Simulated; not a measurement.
# V_O in SiO2 (P3_121): charge-transition levels and formation energies

Charge states of V_O in SiO2 (P3_121), set against the band edges. Model: a cell of 72 host atoms with 1 O taken out.

Calculated with an electronic-structure code; place-levels on r2SCAN runs: charge-transition levels and formation energies with image-charge correction and potential alignment at the atomic sites; PAW set soft_1.

## Step 1: The structure

The cell holds 71 atoms: 24 Si and 47 O. Cell: a = 9.695 Å, b = 9.695 Å, c = 10.671 Å, α = 90.0°, β = 90.0°, γ = 120.0°. It derives from SiO2 (space group P3_121). Nearest the centre at fractional (0.293, 0.428, 0.559): Si10 at 1.59 Å, Si29 at 1.59 Å, O15 at 2.58 Å, O33 at 2.58 Å, O9 at 2.59 Å, O34 at 2.60 Å, O4 at 2.61 Å, O14 at 2.61 Å.

Structure file:

```xyz
71
Lattice="9.6946 0.0000 0.0000 -4.8473 8.3957 0.0000 0.0000 0.0000 10.6706" Properties=species:S:1:pos:R:3 pbc="T T T"
Si    1.2870    2.2292    0.0000
Si   -1.1366    1.9687    3.5569
Si    2.2732    0.0000    1.7784
O     0.3026    1.7346    4.1860
O     0.7701    3.5926    0.6291
O    -1.0727    3.0685    2.4076
O     1.3509    1.1294    1.1493
O     3.1938    0.6052    2.9277
O     2.7263    2.4633    4.7062
Si    1.2870    2.2292    5.3353
Si   -1.1366    1.9687    8.8921
Si    2.2732    0.0000    7.1137
O     0.3026    1.7346    9.5213
O    -1.0727    3.0685    7.7428
O     1.3509    1.1294    6.4846
O     3.1938    0.6052    8.2630
O     2.7263    2.4633   10.0414
Si   -1.1366    6.4271    0.0000
Si   -3.5603    6.1666    3.5569
Si   -0.1504    4.1979    1.7784
O    -2.1210    5.9325    4.1860
O    -1.6535    7.7905    0.6291
O    -3.4964    7.2664    2.4076
O    -1.0727    5.3273    1.1493
O     0.7701    4.8031    2.9277
O     0.3026    6.6611    4.7062
Si   -1.1366    6.4271    5.3353
Si   -3.5603    6.1666    8.8921
Si   -0.1504    4.1979    7.1137
O    -2.1210    5.9325    9.5213
O    -1.6535    7.7905    5.9644
O    -3.4964    7.2664    7.7428
O    -1.0727    5.3273    6.4846
O     0.7701    4.8031    8.2630
O     0.3026    6.6611   10.0414
Si    6.1343    2.2292    0.0000
Si    3.7107    1.9687    3.5569
Si    7.1205    0.0000    1.7784
O     5.1499    1.7346    4.1860
O     5.6174    3.5926    0.6291
O     3.7746    3.0685    2.4076
O     6.1982    1.1294    1.1493
O     8.0410    0.6052    2.9277
O     7.5736    2.4633    4.7062
Si    6.1343    2.2292    5.3353
Si    3.7107    1.9687    8.8921
Si    7.1205    0.0000    7.1137
O     5.1499    1.7346    9.5213
O     5.6174    3.5926    5.9644
O     3.7746    3.0685    7.7428
O     6.1982    1.1294    6.4846
O     8.0410    0.6052    8.2630
O     7.5736    2.4633   10.0414
Si    3.7107    6.4271    0.0000
Si    1.2870    6.1666    3.5569
Si    4.6969    4.1979    1.7784
O     2.7263    5.9325    4.1860
O     3.1938    7.7905    0.6291
O     1.3509    7.2664    2.4076
O     3.7746    5.3273    1.1493
O     5.6174    4.8031    2.9277
O     5.1499    6.6611    4.7062
Si    3.7107    6.4271    5.3353
Si    1.2870    6.1666    8.8921
Si    4.6969    4.1979    7.1137
O     2.7263    5.9325    9.5213
O     3.1938    7.7905    5.9644
O     1.3509    7.2664    7.7428
O     3.7746    5.3273    6.4846
O     5.6174    4.8031    8.2630
O     5.1499    6.6611   10.0414
```

Known beforehand: the electronic dielectric constant, (2.49, 2.49, 2.52), and the static one, (4.64, 4.64, 4.86), computed on the host (DFPT, PBEsol, on the r2SCAN cell), and a cell off the functional's own equilibrium shifts the ionic part.

The relaxed host is scaled by −1.5 % along all axes; the dielectric constants are those of the unstrained host.

The cell's shortest repeat is 9.7 Å.

## Step 2: The runs of each charge state

Levels follow from differences of total energies between charge states, each relaxed by itself.

Each atom starts 0.05 Å or so off its site in a random direction. Forces are taken at one point at (¼, ¼, ¼). The cell holds 1 electron more than the neutral one, with a uniform background that keeps it neutral on the whole. The electron count is odd, so at least one spin is unpaired; this run locks the moment at 1 μB.

The sampling was tested on the host first: at the k-points planned (1x1x1 shifted 0.25 0.25 0.25) its energy lies 0.000 eV an atom from the dense-mesh value, under the bound of 0.02 eV set for this test; that bounds the host's error, not the defect's.

One of the inputs; charge, spin and start change from state to state.

Input file qm1_M1.relax/input.yaml:

```yaml
crystal:
  lattice:
    - [4.84728554, 0.0, 0.0]
    - [-2.42364277, 4.19787241, 0.0]
    - [0.0, 0.0, 5.33528674]
  atoms:
    - { symbol: Si, position: [0.53102872, 0.53102872, 0.0] }
    - { symbol: Si, position: [0.0, 0.46897128, 0.66666667] }
    - { symbol: Si, position: [0.46897128, 0.0, 0.33333333] }
    - { symbol: O, position: [0.26903805, 0.413213, 0.78458424] }
    - { symbol: O, position: [0.586787, 0.85582505, 0.11791757] }
    - { symbol: O, position: [0.14417495, 0.73096195, 0.4512509] }
    - { symbol: O, position: [0.413213, 0.26903805, 0.21541576] }
    - { symbol: O, position: [0.73096195, 0.14417495, 0.5487491] }
    - { symbol: O, position: [0.85582505, 0.586787, 0.88208243] }
  supercell: [2, 2, 2]
  defects: [{ vacancy: 13 }]
total_charge: -1
basis:
  ecutwfc: 500
  xc_grid: 2
hamiltonian:
  xc: r2scan
  pseudopotentials: { kind: paw, paw: { folder: soft_1 } }
kpoints:
  mp_grid: { grid: [1, 1, 1], shift: [0.25, 0.25, 0.25] }
magnetization:
  spin_polarized: true
  initial_magnetization: 1
  spin_locking: { lock_magnetization: hard }
scf:
  occupations: { method: fixed }
  max_iter: 100
output:
  forces: true
  charged_corrections: { epsilon: [2.49, 2.49, 2.52], static_epsilon: [4.64, 4.64, 4.86] }
relax:
  f_tol: 0.02
  max_steps: 80
  random_displacement: { amplitude: 0.05, seed: 8555 }
checkpoint:
  write: "../qm1_M1.relax.run"
  compress: false
  write_wavefunctions: true
  write_every: 100000
```

Run with:

```bash
dft run input.yaml --threads 4 --pin off --max-ram 15073MiB --backend cpu --events-out ev --progress --plain --runs-dir out
```

The relaxed structure is kept and the sampling changed to a 2×2×2 shifted mesh.

The run of this state that the levels use, under r2SCAN:

Input file qm1_M1.point/input.yaml:

```yaml
crystal:
  checkpoint: "../qm1_M1.relax.run"
  host: checkpoint
total_charge: -1
basis:
  ecutwfc: 500
  xc_grid: 2
hamiltonian:
  xc: r2scan
  pseudopotentials: { kind: paw, paw: { folder: soft_1 } }
kpoints:
  mp_grid: { grid: [2, 2, 2], shift: [0.5, 0.5, 0.5] }
magnetization:
  spin_polarized: true
  initial_magnetization: 1
  spin_locking: { lock_magnetization: hard }
scf:
  occupations: { method: fermi_dirac, width: 0.01 }
  max_iter: 100
output:
  forces: true
  eigenvalues: true
  charged_corrections:
    epsilon: [2.49, 2.49, 2.52]
    static_epsilon: [4.64, 4.64, 4.86]
    defect_position: [0.293394, 0.427913, 0.558959]
  eigenstates: { localisation: true }
  populations: true
  efg: {}
checkpoint:
  read: "../qm1_M1.relax.run"
  write: "../qm1_M1.point.run"
  compress: false
  write_wavefunctions: false
  write_every: 100000
```

Relaxations under r2SCAN at one point at (¼, ¼, ¼); times on 4 threads of Arm Neoverse V2, shared host:

| charge | moment (μB) | occupations | outcome | steps | largest displacement against the far atoms (Å) | time |
| --- | --- | --- | --- | --- | --- | --- |
| −1 | 1 | fixed | converged | 14 | 0.47 | 8.9 min |
| 0 | 0 | fixed | converged | 7 | 0.44 | 2 min |
| +1 | 1 | fixed | converged | 9 | 0.32 | 5.4 min |
| +2 | 0 | fixed | not converged | - | - | 87 s |
| +2 | 0 | fermi-dirac | converged | 14 | 1.35 | 4 min |
| +2 | 2 | fixed | converged | 8 | 0.31 | 6.2 min |

Single points under r2SCAN at a 2×2×2 shifted mesh; times on 4 threads of Arm Neoverse V2, shared host:

| charge | moment (μB) | occupations | outcome | time |
| --- | --- | --- | --- | --- |
| −1 | 1 | fermi-dirac | converged | 3.6 min |
| 0 | 0 | fermi-dirac | converged | 84 s |
| +1 | 1 | fermi-dirac | converged | 3.2 min |
| +2 | 0 | fermi-dirac | converged | 86 s |
| +2 | 2 | fermi-dirac | converged | 5.4 min |

Distances (Å) from the ideal centre to the nearest atoms after relaxation with r2SCAN:

| charge | moment (μB) | 1. | 2. | 3. | 4. | 5. | 6. |
| --- | --- | --- | --- | --- | --- | --- | --- |
| −1 | 1 | Si 1.23 | Si 1.37 | O 2.19 | O 2.35 | O 2.48 | O 2.59 |
| 0 | 0 | Si 1.26 | Si 1.37 | O 2.21 | O 2.40 | O 2.43 | O 2.46 |
| +1 | 1 | Si 1.57 | Si 1.61 | O 2.33 | O 2.50 | O 2.50 | O 2.52 |
| +2 | 0 | Si 2.18 | O 2.49 | O 2.70 | O 2.76 | O 2.80 | Si 2.90 |
| +2 | 2 | Si 1.58 | Si 1.60 | O 2.34 | O 2.48 | O 2.50 | O 2.53 |

## Step 3: place-levels, r2SCAN

A charged cell interacts with its images and the background, and its potential has another zero than the host's. place-levels removes the first by a point-charge model, screened by the static dielectric constant since the ions have relaxed around the charge, and the second by comparing potentials at atoms far from the defect.

The host is a run of the defect-free crystal in the same cutoffs, grids and k-points, so that basis and sampling errors cancel in part in the differences. The host is run in a cell of 9 atoms on a matching mesh. Its band edges are searched through the zone by a band path, so the gap is smaller than, or equal to, that on the mesh. Chemical potentials are energies per atom of O (O2 molecule), run with the same functional and cutoff.

Input file levels.point.yaml:

```yaml
host:
  run: host.point.run
states: [qm1_M1.point.run, q0.point.run, qp1_M1.point.run, qp2.point.run, qp2_M2.point.run]
geometry_from:
  qm1_M1.point.run: qm1_M1.relax.run
  q0.point.run: q0.relax.run
  qp1_M1.point.run: qp1_M1.relax.run
  qp2.point.run: qp2.relax_smeared.run
  qp2_M2.point.run: qp2_M2.relax.run
  host.point.run: host.relax.run
chemical_potentials:
  O:
    energy: -565.989614
    dataset: <sha256 of the dataset>
epsilon: [2.49, 2.49, 2.52]
static_epsilon: [4.64, 4.64, 4.86]
vertical:
  - { from: qm1_M1.point.run, to: qm1_M1.point_neutral.run }
  - { from: qp1_M1.point.run, to: qp1_M1.point_neutral.run }
  - { from: qp2.point.run, to: qp2.point_neutral.run }
  - { from: qp2_M2.point.run, to: qp2_M2.point_neutral.run }
```

Run with:

```bash
dft place-levels levels.point.yaml -- --threads 4 --pin off --max-ram 15073MiB
```

Numbers of over 12 decimals in the logs are rounded to 6 here.

Output:

```text
[... repeated set-up lines and file paths are left out, and long positions are rounded to six places ...]
(+2/+1) 2.701 eV above the valence edge, 4.061 eV under the conduction edge; not on the lower envelope
(+1/0) 0.768 eV above the valence edge, 5.994 eV under the conduction edge; not on the lower envelope
(0/-1) 6.869 eV above the valence edge, in the conduction band
(+2/0) 1.735 eV above the valence edge, 5.027 eV under the conduction edge: charges between them are lowest nowhere
formation energy of charge +2: +2.115 eV with the Fermi level at the valence edge
formation energy of charge +1: +4.817 eV with the Fermi level at the valence edge
formation energy of charge 0: +5.585 eV with the Fermi level at the valence edge
formation energy of charge -1: +12.454 eV with the Fermi level at the valence edge
vertical -1 to 0: no energy, since no alignment is typed
  the change from vertical[0].from (qm1_M1.point.run) to vertical[0].to (qm1_M1.point_neutral.run): by its potential at epsilon [2.49, 2.49, 2.52] it stands at 0.268 0.392 0.584, with an rms radius of about 1.8 Å (0.7 1.1 1.3 Å across the planes of the cell's [...]
vertical +1 to 0: no energy, since no alignment is typed
  the change from vertical[1].from (qp1_M1.point.run) to vertical[1].to (qp1_M1.point_neutral.run): by its potential at epsilon [2.49, 2.49, 2.52] it stands at 0.259 0.378 0.580, with an rms radius of about 1.3 Å (0.3 0.9 0.9 Å across the planes of the cell's [...]
vertical +2 to 0: no energy, since no alignment is typed
  the change from vertical[2].from (qp2.point.run) to vertical[2].to (qp2.point_neutral.run): by its potential at epsilon [2.49, 2.49, 2.52] it stands at 0.247 0.260 0.521, with an rms radius of about 3.3 Å (1.3 2.1 2.2 Å across the planes of the cell's [...]
[...]
of states[2] (qp1_M1.point.run): its displacements don't fall off away from the defect: farther atoms stand 0.037 Å off the host's places. [...]
  of states[1] (q0.point.run): its displacements don't fall off away from the defect: farther atoms stand 0.043 Å off the host's places. [...]
  of states[0] (qm1_M1.point.run): its displacements don't fall off away from the defect: farther atoms stand 0.049 Å off the host's places. [...]
  of states[4] (qp2_M2.point.run): it parts from the run at its places by a charge that spreads by about 1.9 Å along one vector (1.5 Å or more is wide), by its potential at epsilon [2.49, 2.49, 2.52], taken for that of held ions (one typed too small widens [...]
  of vertical[0].from (qm1_M1.point.run): its displacements don't fall off away from the defect: farther atoms stand 0.049 Å off the host's places. [...]
  of vertical[0].to (qm1_M1.point_neutral.run): its displacements don't fall off away from the defect: farther atoms stand 0.049 Å off the host's places. [...]
  of vertical[1].from (qp1_M1.point.run): its displacements don't fall off away from the defect: farther atoms stand 0.037 Å off the host's places. [...]
  of vertical[1].to (qp1_M1.point_neutral.run): its displacements don't fall off away from the defect: farther atoms stand 0.037 Å off the host's places. [...]
  of vertical[2].from (qp2.point.run): it parts from the run at its places by a charge that spreads by about 2.1 Å along one vector (1.5 Å or more is wide), by its potential at epsilon [2.49, 2.49, 2.52], taken for that of held ions (one typed too small [...]
  vertical[3].from (qp2_M2.point.run): levels filled in part (TS 0.011 eV): its energy is of no whole electron's
  of vertical[3].from (qp2_M2.point.run): its displacements don't fall off away from the defect: farther atoms stand 0.033 Å off the host's places. [...]
  of vertical[3].to (qp2_M2.point_neutral.run): its displacements don't fall off away from the defect: farther atoms stand 0.033 Å off the host's places. [...]
```

The job ended after 0.48 s (4 threads of Arm Neoverse V2, shared host).

Levels between the charges placed, in eV above the valence top:

|  | gap (eV) | (+2/+1) | (+1/0) | (0/−1) |
| --- | --- | --- | --- | --- |
| r2SCAN | 6.76 | 2.70 | 0.77 | 6.87 |

Corrections by state:

| charge | moment (μB) | image terms and alignment (eV) | band filling (eV) | ε used | over the lowest of its charge, as the program ranks them, band filling apart (eV) |
| --- | --- | --- | --- | --- | --- |
| +2 | 0.0 | 1.022 | - | principal values (4.64, 4.64, 4.86) | 0.000 |
| +1 | 1.0 | 0.319 | - | principal values (4.64, 4.64, 4.86) | 0.000 |
| 0 | 0.0 | 0.000 | - | - | 0.000 |
| −1 | 1.0 | 0.485 | - | principal values (4.64, 4.64, 4.86) | 0.000 |
| +2 | 2.0 | 1.013 | - | principal values (4.64, 4.64, 4.86) | 3.469 |

The charged structures listed were also run neutral, and place-levels reads from each pair, by the potential or the spins, how wide the charge is by which they differ; that can be the carrier of either run.

| charge | rms radius (Å) | spread where it is widest against the cell (Å) | wide from (Å) | reading |
| --- | --- | --- | --- | --- |
| +2 | 3.3 | 2.11 | 1.45 | wide |
| +1 | 1.3 | 0.94 | 1.45 | narrow |
| −1 | 1.8 | 1.05 | 1.45 | narrow |

The neutral runs of these pairs need not share the spin of the lowest neutral state, and very wide values only mean spread over the cell.

From the program's caveats on the states, each cut to its opening words:

- charge +2: it parts from the run at its places by a charge that spreads by about 2.1 Å along one vector (1.5 Å or more is wide), by its potential at epsilon [2.49, 2.49, [...]
- charge +2: its alignment with the host at atomic sites is doubtful: a part of the defect, Si at [0.1918, 0.5735, 0.7476], stands 2.90 Å off the defect's place or the [...]
- charge +2: its alignment with the host at atomic sites is doubtful: the mean over the far sites moves by +0.1081 eV from their farther parts to their nearer, more than [...]
- charge +2: the far atoms show a dipole or second moment of the defect's charge, for which the correction takes or leaves out 0.895 eV: further moments aren't read, and [...]
- charge +1 (1 μB): its displacements don't fall off away from the defect: farther atoms stand 0.037 Å off the host's places
- charge +1 (1 μB), −1 (1 μB), +2 (2 μB): flagged: stability check not made
- charge 0: its displacements don't fall off away from the defect: farther atoms stand 0.043 Å off the host's places
- charge −1 (1 μB): its displacements don't fall off away from the defect: farther atoms stand 0.049 Å off the host's places
- charge +2 (2 μB): it parts from the run at its places by a charge that spreads by about 1.9 Å along one vector (1.5 Å or more is wide), by its potential at epsilon [2.49, 2.49, [...]
- charge +2 (2 μB): its alignment with the host at atomic sites is doubtful: the mean over the far sites moves by +0.1290 eV from their farther parts to their nearer, more than [...]
- charge +2 (2 μB): its displacements don't fall off away from the defect: farther atoms stand 0.033 Å off the host's places
- charge +2 (2 μB): its moments are held at its close (magnetization.spin_locking), by a field of 0.329 eV a Bohr magneton, and its energy and levels are of the state that this [...]

The host's formation energy from the elements is -3.015 eV per atom at this strain; it sets how far the chemical potentials can move.

Limit set by the element alone; other compounds of these elements are not counted. Chemical potentials from the elements' reference states: O 0.00 eV, Si -9.05 eV. Formation energies (O-rich), with the Fermi level at the valence top and at the conduction bottom (gap 6.76 eV):

| charge | at valence top (eV) | at conduction bottom (eV) | correction included (eV) |
| --- | --- | --- | --- |
| +2 | 2.12 | 15.64 | 1.02 |
| +1 | 4.82 | 11.58 | 0.32 |
| 0 | 5.58 | 5.58 | 0.00 |
| −1 | 12.45 | 5.69 | 0.49 |

(Fermi level (eV), lowest formation energy (eV)): (0.00, 2.12), (0.61, 3.34), (1.23, 4.57), (1.84, 5.58), (2.46, 5.58), (3.07, 5.58), (3.69, 5.58), (4.31, 5.58), (4.92, 5.58), (5.53, 5.58), (6.15, 5.58), (6.76, 5.58)

Limit set by the element alone; other compounds of these elements are not counted. Chemical potentials from the elements' reference states: Si 0.00 eV, O -4.52 eV. Formation energy by charge state (Si-rich; gap 6.76 eV):

| charge | at valence top (eV) | at conduction bottom (eV) | correction included (eV) |
| --- | --- | --- | --- |
| +2 | -2.41 | 11.12 | 1.02 |
| +1 | 0.29 | 7.06 | 0.32 |
| 0 | 1.06 | 1.06 | 0.00 |
| −1 | 7.93 | 1.17 | 0.49 |

```json
{"Fermi level (eV)": "0.00", "lowest formation energy (eV)": "-2.41"}
{"Fermi level (eV)": "0.61", "lowest formation energy (eV)": "-1.18"}
{"Fermi level (eV)": "1.23", "lowest formation energy (eV)": "0.05"}
{"Fermi level (eV)": "1.84", "lowest formation energy (eV)": "1.06"}
{"Fermi level (eV)": "2.46", "lowest formation energy (eV)": "1.06"}
{"Fermi level (eV)": "3.07", "lowest formation energy (eV)": "1.06"}
{"Fermi level (eV)": "3.69", "lowest formation energy (eV)": "1.06"}
{"Fermi level (eV)": "4.31", "lowest formation energy (eV)": "1.06"}
{"Fermi level (eV)": "4.92", "lowest formation energy (eV)": "1.06"}
{"Fermi level (eV)": "5.53", "lowest formation energy (eV)": "1.06"}
{"Fermi level (eV)": "6.15", "lowest formation energy (eV)": "1.06"}
{"Fermi level (eV)": "6.76", "lowest formation energy (eV)": "1.06"}
```

## Step 4: Summary of results

| Quantity | Value |
| --- | --- |
| gap of the host | 6.76 eV (r2SCAN) |
| level (plus 2/plus 1) | 2.70 eV above the valence top, not a change between lowest states |
| level (plus 1/0) | 0.77 eV above the valence top, not a change between lowest states |
| level (0/minus 1) | 6.87 eV above the valence top, past the conduction bottom |
| level (plus 2/0) | 1.73 eV above the valence top |
| lowest of the charges placed, just above the valence top (0.02 eV) | +2 |
| lowest of the charges placed, just below the conduction bottom (0.02 eV) | 0 |
| lowest formation energy at mid-gap of the charges run, O-rich | 5.58 eV |
| lowest formation energy at mid-gap of the charges run, Si-rich | 1.06 eV |

**Reading.** Of the charges placed (−1, 0, +1 and +2), the lowest changes at 1.73 eV (+2/0) above the valence top, in a gap of 6.76 eV. (+2/0) passes over charge +1, which lies 0.97 eV above the two there; a lower structure or spin state of it, if missed, would change that. (0/−1) lies 0.11 eV from a band edge, less than the doubt on such levels. Charges above +2 were not placed, so these runs say nothing of levels that involve them. States placed: +2 at 0 μB and 2 μB; +1 at 1 μB; 0 at 0 μB; −1 at 1 μB. Other spin states or structures, where not listed, weren't placed. The program doubts the alignment of potentials for at least one state, a sign that the cell is small. What this leaves open: r2SCAN makes the gap too small and tends to spread out bound carriers; where a gas molecule sets a chemical potential or the host's formation energy, its binding is uncorrected; force components of up to 0.14 eV/Å remain in a run at the final settings.

[Logs are printed without paths, hosts, clocks, repeated set-up lines and the standing remarks that a program may print on its own settings, such as how far it seeks lower states.]

[Hosts, paths, dates, database ids (printed as entryN), source tags and the programs' standing remarks are cut or masked in the printed files.]

[Where a table of states has a column of steps, it counts the stored structures, which are thinned; the runs took as many ionic steps or more.]

[A defect's name tells the site on which it was built; relaxed atoms can leave that site.]

[For some hosts the program warned that the k-mesh of the response run may be too coarse for force constants and the static dielectric constant; such warnings are not shown here.]
